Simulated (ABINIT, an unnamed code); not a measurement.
# A GW chain in ABINIT: BaSnF6 (R-3), part 2 of 3

Aim: the G0W0 gap of BaSnF6 (R-3) on PBEsol, step by step.

ABINIT 10.8.3; PBEsol and many-body steps on it, plane waves. Known limits of the many-body steps: not at the basis limit; exchange with frozen shells missing; no spin-orbit coupling; coarse k mesh.

So far. Step 2 (Ground state): The gap is indirect, with the least direct gap 0.012 eV higher.

## Step 3: Bands along the symmetry lines

Level of this step: DFT, PBEsol, plane waves, norm-conserving pseudopotentials (ABINIT).

The cheap functional maps the bands first; the places of the edges decide which points the dearer methods must see.

The input, run.abi:

```
acell 3*1.0 Angstrom
rprim 
  3.701286472037 2.136938740979 2.468737320700
  -3.701286472037 2.136938740979 2.468737320700
  0.000000000000 -4.273877481957 2.468737320700
ntypat 3
znucl 56 50 9
natom 8
typat 1 2 3 3 3 3 3 3
xred 
  0.000000000000 0.000000000000 0.000000000000
  0.500000000000 0.500000000000 0.500000000000
  0.270237980000 0.163880790000 0.569378450000
  0.569378450000 0.270237980000 0.163880790000
  0.836119210000 0.430621550000 0.729762020000
  0.430621550000 0.729762020000 0.836119210000
  0.729762020000 0.836119210000 0.430621550000
  0.163880790000 0.569378450000 0.270237980000
pp_dirpath "pseudos"
pseudos "Ba.upf, Sn.upf, F.upf"
ecut 36
iscf -2
irdden 1
kptopt 0
nkpt 22
kpt 
  0.00000000 0.00000000 0.00000000
  0.12500000 0.00000000 0.00000000
  0.25000000 0.00000000 0.00000000
  0.37500000 0.00000000 0.00000000
  0.50000000 0.00000000 0.00000000
  0.50000000 -0.12500000 0.12500000
  0.50000000 -0.25000000 0.25000000
  0.50000000 -0.37500000 0.37500000
  0.50000000 -0.50000000 0.50000000
  0.47227686 -0.52772314 0.47227686
  0.44455371 -0.55544628 0.44455371
  0.41683057 -0.58316943 0.41683057
  0.38910743 -0.61089257 0.38910743
  0.38910743 0.38910743 0.38910743
  0.29183057 0.29183057 0.29183057
  0.19455371 0.19455371 0.19455371
  0.09727686 0.09727686 0.09727686
  0.00000000 0.00000000 0.00000000
  0.12500000 -0.12500000 0.00000000
  0.25000000 -0.25000000 0.00000000
  0.37500000 -0.37500000 0.00000000
  0.50000000 -0.50000000 0.00000000
istwfk *1
nband 40
nbdbuf 2
tolwfr 1e-08
nstep 40
prtwf 0
prtvol 0
indata_prefix "in"
outdata_prefix "out"
tmpdata_prefix "tmp"
```

Started as:

```bash
OMP_NUM_THREADS=1 mpirun -n 4 abinit run.abi > log
```

Numbers of over 12 decimals in the logs are rounded to 6 here.

Log:

```text
.Version 10.8.3 of ABINIT. v10.8.2 released Aug 2026.

 Symmetries : space group R-3 (#148); Bravais hR (rhombohedral)
[... echo of the input left out ...]
== DATASET  1 ==================================================================
-   mpi_nproc: 4, omp_nthreads: 1 (-1 if OMP is not activated)

--- !DatasetInfo
iteration_state: {dtset: 1, }
dimensions: {natom: 8, nkpt: 22, mband: 40, nsppol: 1, nspinor: 1, nspden: 1, mpw: 8189, }
cutoff_energies: {ecut:  36.0, pawecutdg:  -1.0, }
electrons: {nelect:   6.60000000E+01, charge:   0.00000000E+00, occopt:   1.00000000E+00, tsmear:   1.00000000E-02, }

 Real(R)+Recip(G) space primitive vectors, cartesian coordinates (Bohr,Bohr^-1):
 R(1)=  6.9944177  4.0382290  4.6652374  G(1)=  0.0714856  0.0412722  0.0714505
 R(2)= -6.9944177  4.0382290  4.6652374  G(2)= -0.0714856  0.0412722  0.0714505
 R(3)=  0.0000000 -8.0764579  4.6652374  G(3)=  0.0000000 -0.0825444  0.0714505
 Unit cell volume ucvol=  7.9061947E+02 bohr^3
 Angles (23,13,12)=  9.71647875E+01  9.71647875E+01  9.71647875E+01 degrees

 getcut: wavevector=  0.0000  0.0000  0.0000  ngfft=  54  54  54
         ecut(hartree)=     36.000   => boxcut(ratio)=   2.14402

--- Pseudopotential description ------------------------------------------------
- Ba Generated using ONCVPSP code by D. R. Hamann
- 56.00000  10.00000  180301                  znucl, zion, pspdat
12 -116133 2 -1 1936                          pspcod,pspxc,lmax,lloc,mmax
     nproj     2     2     2
  pspatm : epsatm=   26.37418133
         --- l  ekb(1:nproj) -->
             0    6.652372    0.677024
             1    5.027722    0.408462
             2    2.543237    0.416854
 pspatm: atomic psp has been read  and splines computed

- Sn Generated using ONCVPSP code by D. R. Hamann
- 50.00000  14.00000  180301                  znucl, zion, pspdat
12 -116133 2 -1 1628                          pspcod,pspxc,lmax,lloc,mmax
     nproj     2     2     2
  pspatm : epsatm=   32.44585810
         --- l  ekb(1:nproj) -->
[...]
pspatm: atomic psp has been read  and splines computed

- F Generated using ONCVPSP code by D. R. Hamann
-  9.00000   7.00000  180301                  znucl, zion, pspdat
12 -116133 2 -1 832                           pspcod,pspxc,lmax,lloc,mmax
     nproj     2     2     1
  pspatm : epsatm=    4.89824381
         --- l  ekb(1:nproj) -->
[...]
2   -2.394754
 pspatm: atomic psp has been read  and splines computed

--------------------------------------------------------------------------------

================================================================================
 prteigrs : about to open file out_EIG
 Non-SCF case, kpt    1 (  0.00000  0.00000  0.00000), residuals and eigenvalues=
  5.60E-09  3.29E-09  9.34E-09  9.65E-09  5.40E-09  2.54E-09  3.40E-09  6.95E-09
[...]
Non-SCF case, kpt   22 (  0.50000 -0.50000  0.00000), residuals and eigenvalues=
[...]
-2.1677E-02 -2.0734E-02 -1.1614E-02 -8.6337E-03 -8.0380E-03 -7.1801E-03
  2.5231E-03  4.7341E-03  1.0024E-02  2.4661E-01  3.4589E-01  3.6640E-01
[...]
--- !ResultsGS
iteration_state: {dtset: 1, }
comment   : Summary of ground state results
lattice_vectors:
- [  6.9944177,   4.0382290,   4.6652374, ]
- [ -6.9944177,   4.0382290,   4.6652374, ]
- [  0.0000000,  -8.0764579,   4.6652374, ]
lattice_lengths: [   9.32704,    9.32704,    9.32704, ]
lattice_angles: [ 97.165,  97.165,  97.165, ] # degrees, (23, 13, 12)
lattice_volume:   7.9061947E+02
convergence: {deltae:  0.000E+00, res2:  0.000E+00, residm:  9.997E-09, diffor:  0.000E+00, }
etotal    :  -2.54462759E+02
entropy   :   0.00000000E+00
fermie    :   1.18866579E-02
cartesian_stress_tensor: null
pressure_GPa: null
xred      :
- [  0.0000E+00,   0.0000E+00,   0.0000E+00, Ba]
- [  5.0000E-01,   5.0000E-01,   5.0000E-01, Sn]
- [  2.7024E-01,   1.6388E-01,   5.6938E-01,  F]
- [  5.6938E-01,   2.7024E-01,   1.6388E-01,  F]
- [  8.3612E-01,   4.3062E-01,   7.2976E-01,  F]
- [  4.3062E-01,   7.2976E-01,   8.3612E-01,  F]
- [  7.2976E-01,   8.3612E-01,   4.3062E-01,  F]
- [  1.6388E-01,   5.6938E-01,   2.7024E-01,  F]
cartesian_forces: null
force_length_stats: {min: null, max: null, mean: null, }

 Integrated electronic density in atomic spheres:
 ------------------------------------------------
 Atom  Sphere_radius  Integrated_density
[...]
================================================================================

 ----iterations are completed or convergence reached----

 Mean square residual over all n,k,spin=   57.790E-10; max=  99.973E-10
 reduced coordinates (array xred) for    8 atoms
[...]
0.729762020000      0.836119210000      0.430621550000
       0.163880790000      0.569378450000      0.270237980000

 cartesian coordinates (angstrom) at end:
[...]
7     -0.393658     1.505769     4.928841
    8     -1.500863     0.411966     2.477371
 length scales=  1.889726125908  1.889726125908  1.889726125908 bohr
              =  1.000000000000  1.000000000000  1.000000000000 angstroms
 prteigrs : about to open file out_EIG
 Eigenvalues (hartree) for nkpt=  22  k points:
 kpt#   1, nband= 40, wtk=  1.00000, kpt=  0.0000  0.0000  0.0000 (reduced coord)
[...]
kpt#   2, nband= 40, wtk=  1.00000, kpt=  0.1250  0.0000  0.0000 (reduced coord)
[...]
kpt#   3, nband= 40, wtk=  1.00000, kpt=  0.2500  0.0000  0.0000 (reduced coord)
[...]
kpt#  21, nband= 40, wtk=  1.00000, kpt=  0.3750 -0.3750  0.0000 (reduced coord)
[...]
kpt#  22, nband= 40, wtk=  1.00000, kpt=  0.5000 -0.5000  0.0000 (reduced coord)
[...]
-0.02168   -0.02073   -0.01161   -0.00863   -0.00804   -0.00718    0.00252    0.00473
   0.01002    0.24661    0.34589    0.36640    0.38548    0.38998    0.39607    0.41060

== END DATASET(S) ==============================================================
================================================================================

 -outvars: echo values of variables after computation  --------
            nband          40
             nkpt          22
          spgroup         148
 [... the other variables as echoed above ...]

 Calculation completed.
```

Hardware: 4 MPI ranks of Arm Neoverse V2, shared host.

Numbers from this step:

```yaml
gap: 5.296 eV
k_of_the_valence_top: 0.5, 0, 0
k_of_the_conduction_bottom: 0, 0, 0
least_direct_gap: 5.308 eV
```

The gap is 5.296 eV, as in the run before at this level.

Electronic bands along the path, in eV, zero at the top of the highest filled band:

```
     point  band 30  band 31  band 32  band 33  band 34  band 35  band 36  band 37
         Γ    -0.59    -0.08    -0.08    -0.01     5.30     9.79     9.79    10.39
   halfway    -0.48    -0.23    -0.10     0.00     5.83     9.41     9.63     9.79
         L    -0.44    -0.21    -0.14     0.00     6.42     8.85     9.31     9.46
   halfway    -0.37    -0.26    -0.21    -0.09     6.44     9.07     9.34     9.45
         T    -0.46    -0.19    -0.07    -0.07     6.71     8.88     9.04     9.04
   halfway    -0.48    -0.16    -0.07    -0.07     6.70     8.98     9.08     9.08
        P0    -0.53    -0.11    -0.07    -0.07     6.67     9.20     9.20     9.29
jump to P2    -0.53    -0.11    -0.07    -0.07     6.67     9.20     9.20     9.29
   halfway    -0.48    -0.06    -0.06    -0.04     6.21     9.44     9.44     9.99
         Γ    -0.59    -0.08    -0.08    -0.01     5.30     9.79     9.79    10.39
   halfway    -0.44    -0.39    -0.10    -0.04     6.03     9.47     9.68     9.93
         F    -0.52    -0.26    -0.19    -0.05     6.39     9.09     9.65    10.17
```

## Step 4: Empty states on the mesh, 2×2×2 mesh, 245 bands

The sums over transitions need many empty states on a uniform mesh; this step solves for them.

The input, run.abi:

```
acell 3*1.0 Angstrom
rprim 
  3.701286472037 2.136938740979 2.468737320700
  -3.701286472037 2.136938740979 2.468737320700
  0.000000000000 -4.273877481957 2.468737320700
ntypat 3
znucl 56 50 9
natom 8
typat 1 2 3 3 3 3 3 3
xred 
  0.000000000000 0.000000000000 0.000000000000
  0.500000000000 0.500000000000 0.500000000000
  0.270237980000 0.163880790000 0.569378450000
  0.569378450000 0.270237980000 0.163880790000
  0.836119210000 0.430621550000 0.729762020000
  0.430621550000 0.729762020000 0.836119210000
  0.729762020000 0.836119210000 0.430621550000
  0.163880790000 0.569378450000 0.270237980000
pp_dirpath "pseudos"
pseudos "Ba.upf, Sn.upf, F.upf"
ecut 36
ngkpt 2 2 2
nshiftk 1
shiftk 0 0 0
kptopt 1
chksymbreak 0
iscf -2
irdden 1
istwfk *1
nband 245
nbdbuf 22
tolwfr 1e-09
nstep 60
prtvol 0
indata_prefix "in"
outdata_prefix "out"
tmpdata_prefix "tmp"
```

Log:

```text
.Version 10.8.3 of ABINIT. v10.8.2 released Aug 2026.

 Symmetries : space group R-3 (#148); Bravais hR (rhombohedral)
[... echo of the input left out ...]
== DATASET  1 ==================================================================
-   mpi_nproc: 4, omp_nthreads: 1 (-1 if OMP is not activated)

--- !DatasetInfo
iteration_state: {dtset: 1, }
dimensions: {natom: 8, nkpt: 4, mband: 245, nsppol: 1, nspinor: 1, nspden: 1, mpw: 8173, }
cutoff_energies: {ecut:  36.0, pawecutdg:  -1.0, }
electrons: {nelect:   6.60000000E+01, charge:   0.00000000E+00, occopt:   1.00000000E+00, tsmear:   1.00000000E-02, }

 Real(R)+Recip(G) space primitive vectors, cartesian coordinates (Bohr,Bohr^-1):
 R(1)=  6.9944177  4.0382290  4.6652374  G(1)=  0.0714856  0.0412722  0.0714505
 R(2)= -6.9944177  4.0382290  4.6652374  G(2)= -0.0714856  0.0412722  0.0714505
 R(3)=  0.0000000 -8.0764579  4.6652374  G(3)=  0.0000000 -0.0825444  0.0714505
 Unit cell volume ucvol=  7.9061947E+02 bohr^3
 Angles (23,13,12)=  9.71647875E+01  9.71647875E+01  9.71647875E+01 degrees

 getcut: wavevector=  0.0000  0.0000  0.0000  ngfft=  54  54  54
         ecut(hartree)=     36.000   => boxcut(ratio)=   2.14402

--- Pseudopotential description ------------------------------------------------
- Ba Generated using ONCVPSP code by D. R. Hamann
- 56.00000  10.00000  180301                  znucl, zion, pspdat
12 -116133 2 -1 1936                          pspcod,pspxc,lmax,lloc,mmax
     nproj     2     2     2
  pspatm : epsatm=   26.37418133
         --- l  ekb(1:nproj) -->
             0    6.652372    0.677024
             1    5.027722    0.408462
             2    2.543237    0.416854
 pspatm: atomic psp has been read  and splines computed

- Sn Generated using ONCVPSP code by D. R. Hamann
- 50.00000  14.00000  180301                  znucl, zion, pspdat
12 -116133 2 -1 1628                          pspcod,pspxc,lmax,lloc,mmax
     nproj     2     2     2
  pspatm : epsatm=   32.44585810
         --- l  ekb(1:nproj) -->
[...]
pspatm: atomic psp has been read  and splines computed

- F Generated using ONCVPSP code by D. R. Hamann
-  9.00000   7.00000  180301                  znucl, zion, pspdat
12 -116133 2 -1 832                           pspcod,pspxc,lmax,lloc,mmax
     nproj     2     2     1
  pspatm : epsatm=    4.89824381
         --- l  ekb(1:nproj) -->
[...]
2   -2.394754
 pspatm: atomic psp has been read  and splines computed

--------------------------------------------------------------------------------

================================================================================
 prteigrs : about to open file out_EIG
 Non-SCF case, kpt    1 (  0.00000  0.00000  0.00000), residuals and eigenvalues=
  4.16E-10  8.86E-11  1.18E-10  1.53E-10  1.04E-10  2.10E-10  9.32E-10  2.34E-10
[...]
1.84E-04  9.94E-04  4.86E-04  1.04E-04  1.92E-03
 -8.3446E-01 -7.4716E-01 -7.4716E-01 -7.3661E-01 -7.1361E-01 -7.1047E-01
 -7.1047E-01 -6.5579E-01 -6.5559E-01 -6.5559E-01 -6.1289E-01 -6.1289E-01
 -2.8776E-01 -2.8760E-01 -2.8760E-01 -1.8541E-01 -9.5856E-02 -8.0332E-02
[...]
2.8894E+00  2.8894E+00  2.9454E+00  2.9545E+00  2.9545E+00  2.9581E+00
  2.9581E+00  2.9798E+00  2.9951E+00  3.0141E+00  3.0141E+00  3.0449E+00
  3.0687E+00  3.0708E+00  3.0883E+00  3.1069E+00  3.1124E+00
 prteigrs : prtvol=0 or 1, do not print more k-points.

--- !ResultsGS
iteration_state: {dtset: 1, }
comment   : Summary of ground state results
lattice_vectors:
- [  6.9944177,   4.0382290,   4.6652374, ]
- [ -6.9944177,   4.0382290,   4.6652374, ]
- [  0.0000000,  -8.0764579,   4.6652374, ]
lattice_lengths: [   9.32704,    9.32704,    9.32704, ]
lattice_angles: [ 97.165,  97.165,  97.165, ] # degrees, (23, 13, 12)
lattice_volume:   7.9061947E+02
convergence: {deltae:  0.000E+00, res2:  0.000E+00, residm:  9.954E-10, diffor:  0.000E+00, }
etotal    :  -2.54462759E+02
entropy   :   0.00000000E+00
fermie    :   1.18866579E-02
cartesian_stress_tensor: null
pressure_GPa: null
xred      :
- [  0.0000E+00,   0.0000E+00,   0.0000E+00, Ba]
- [  5.0000E-01,   5.0000E-01,   5.0000E-01, Sn]
- [  2.7024E-01,   1.6388E-01,   5.6938E-01,  F]
- [  5.6938E-01,   2.7024E-01,   1.6388E-01,  F]
- [  8.3612E-01,   4.3062E-01,   7.2976E-01,  F]
- [  4.3062E-01,   7.2976E-01,   8.3612E-01,  F]
- [  7.2976E-01,   8.3612E-01,   4.3062E-01,  F]
- [  1.6388E-01,   5.6938E-01,   2.7024E-01,  F]
cartesian_forces: null
force_length_stats: {min: null, max: null, mean: null, }

 Integrated electronic density in atomic spheres:
 ------------------------------------------------
 Atom  Sphere_radius  Integrated_density
[...]
================================================================================

 ----iterations are completed or convergence reached----

 Mean square residual over all n,k,spin=   43.991E-11; max=  99.541E-11
 reduced coordinates (array xred) for    8 atoms
[...]
0.729762020000      0.836119210000      0.430621550000
       0.163880790000      0.569378450000      0.270237980000

 cartesian coordinates (angstrom) at end:
    1      0.000000     0.000000     0.000000
    2      0.000000     5e-13     3.703106
    3      0.393658    -1.505769     2.477371
[...]
7     -0.393658     1.505769     4.928841
    8     -1.500863     0.411966     2.477371
 length scales=  1.889726125908  1.889726125908  1.889726125908 bohr
              =  1.000000000000  1.000000000000  1.000000000000 angstroms
 prteigrs : about to open file out_EIG
 Eigenvalues (hartree) for nkpt=   4  k points:
 kpt#   1, nband=245, wtk=  0.12500, kpt=  0.0000  0.0000  0.0000 (reduced coord)
[...]
2.85583    2.87703    2.87703    2.88518    2.88937    2.88937    2.94540    2.95445
   2.95445    2.95808    2.95808    2.97976    2.99507    3.01412    3.01414    3.04491
   3.06868    3.07085    3.08828    3.10692    3.11240
 prteigrs : prtvol=0 or 1, do not print more k-points.

== END DATASET(S) ==============================================================
================================================================================

 -outvars: echo values of variables after computation  --------
            nband         245
             nkpt           4
          spgroup         148
 [... the other variables as echoed above ...]

 Calculation completed.
```

Numbers from this step:

| Property | Result |
| --- | --- |
| gap | 5.296 eV |
| k of the valence top | 0.5, 0, 0 |
| k of the conduction bottom | 0, 0, 0 |
| least direct gap | 5.308 eV |
| k points computed | 4 |
| lowest point of the top converged band, above the valence top | 76.5113 eV |

On this mesh the gap is 5.296 eV.

## Step 5: Screening, 2×2×2 mesh, 223 bands, screening to 176.9 eV

The RPA dielectric matrix is built and inverted for each q.

This step: RPA screening on PBEsol, plane waves, norm-conserving pseudopotentials.

Edit run.abi of step 4 so:

```diff
@@ -26,10 +26,11 @@
 chksymbreak 0
-iscf -2
-irdden 1
 istwfk *1
-nband 245
-nbdbuf 22
-tolwfr 1e-09
-nstep 60
-prtvol 0
+occopt 1
+irdwfk 1
+optdriver 3
+nband 223
+ecuteps 6.5
+inclvkb 2
+awtr 1
+symchi 1
 indata_prefix "in"
```

Log:

```text
.Version 10.8.3 of ABINIT. v10.8.2 released Aug 2026.

 Symmetries : space group R-3 (#148); Bravais hR (rhombohedral)
[... echo of the input left out ...]
== DATASET  1 ==================================================================
-   mpi_nproc: 4, omp_nthreads: 1 (-1 if OMP is not activated)

--- !DatasetInfo
iteration_state: {dtset: 1, }
dimensions: {natom: 8, nkpt: 4, mband: 223, nsppol: 1, nspinor: 1, nspden: 1, mpw: 8173, }
cutoff_energies: {ecut:  36.0, pawecutdg:  -1.0, }
electrons: {nelect:   6.60000000E+01, charge:   0.00000000E+00, occopt:   1.00000000E+00, tsmear:   1.00000000E-02, }

 SCREENING: Calculation of the susceptibility and dielectric matrices

 Based on a program developped by R.W. Godby, V. Olevano, G. Onida, and L. Reining.
 Incorporated in ABINIT by V. Olevano, G.-M. Rignanese, and M. Torrent.
.Using double precision arithmetic ; gwpc =  8

[... cell and pseudopotentials left out ...]
--------------------------------------------------------------------------------

 ==== K-mesh for the wavefunctions ====
 Number of points in the irreducible wedge :     4
[... list of points left out ...]
 Together with  6 symmetry operations and time-reversal symmetry
 yields     8 points in the full Brillouin Zone.

 ==== Q-mesh for the screening function ====
 Number of points in the irreducible wedge :     4
[... list of points left out ...]
 Together with  6 symmetry operations and time-reversal symmetry
 yields     8 points in the full Brillouin Zone.

 setmesh: FFT mesh size selected  =    36x   36x   36
          total number of points  =        46656

 vcoul_init : cutoff-mode = AUXILIARY_FUNCTION
 q-points for optical limit:   1
     1)      0.000010    0.000020    0.000030

- screening: taking advantage of time-reversal symmetry
- Maximum band index for partially occupied states nbvw = 33
- Remaining bands to be divided among processors   nbcw = 190
- Number of bands treated by each node ~47

 Number of electrons calculated from density =   66.0000; Expected =   66.0000
 average of density, n =  0.083479
 r_s =    1.4194
 omega_plasma =   27.8704 [eV]

 calculating chi0 at frequencies [eV] :
  1    0.000000E+00    0.000000E+00
  2    0.000000E+00    2.787044E+01

--------------------------------------------------------------------------------
  q-point number  1        q = ( 0.000000, 0.000000, 0.000000) [r.l.u.]
--------------------------------------------------------------------------------
[... chi0 elements left out ...]
 For q-point:  0.000010 0.000020 0.000030
  dielectric constant =   2.4355
  dielectric constant without local fields =   2.6885

  Average fulfillment of the sum rule on Im[epsilon] for q-point    1 :     65.28  [%]
[... wings left out ...]
  q-point number  2        q = ( 0.500000, 0.000000, 0.000000) [r.l.u.]
--------------------------------------------------------------------------------
[... chi0 elements left out ...]
  Average fulfillment of the sum rule on Im[epsilon] for q-point    2 :     71.88  [%]

 [... 2 further q-points ...]
```

This step gave:

- ε∞ with local fields, on this mesh, along the program's q direction: 2.436
- the same without local fields: 2.688
- plasma frequency: 27.87 eV
- plane waves in the screening matrix: 629

Local fields lower ε∞ by 9 %. On a Γ-centred mesh this coarse the value itself is usually too large, while a short band sum pulls it down.

(Part 2 of 3 ends here.)

[Paths, hosts, dates, memory and timing lines, banners, echoed tables and standing remarks are left out of the program output.]

[Logs are printed without paths, hosts, clocks, repeated set-up lines and the standing remarks that a program may print on its own settings, such as how far it seeks lower states.]

[Runs of the session that timed out or met a known fault of the program may be left out.]

[Hosts, paths, dates, database ids (printed as entryN), source tags and the programs' standing remarks are cut or masked in the printed files.]

[G0W0 gaps are taken among the corrected bands and points alone; a level outside them can change the order at an edge.]

[Where the unnamed code stands beside ABINIT at settings called matched, ABINIT's density can come from a denser mesh and the files from another edition; pairs whose starting gaps differed by over 0.03 eV were left out, so agreement reads better than it is.]
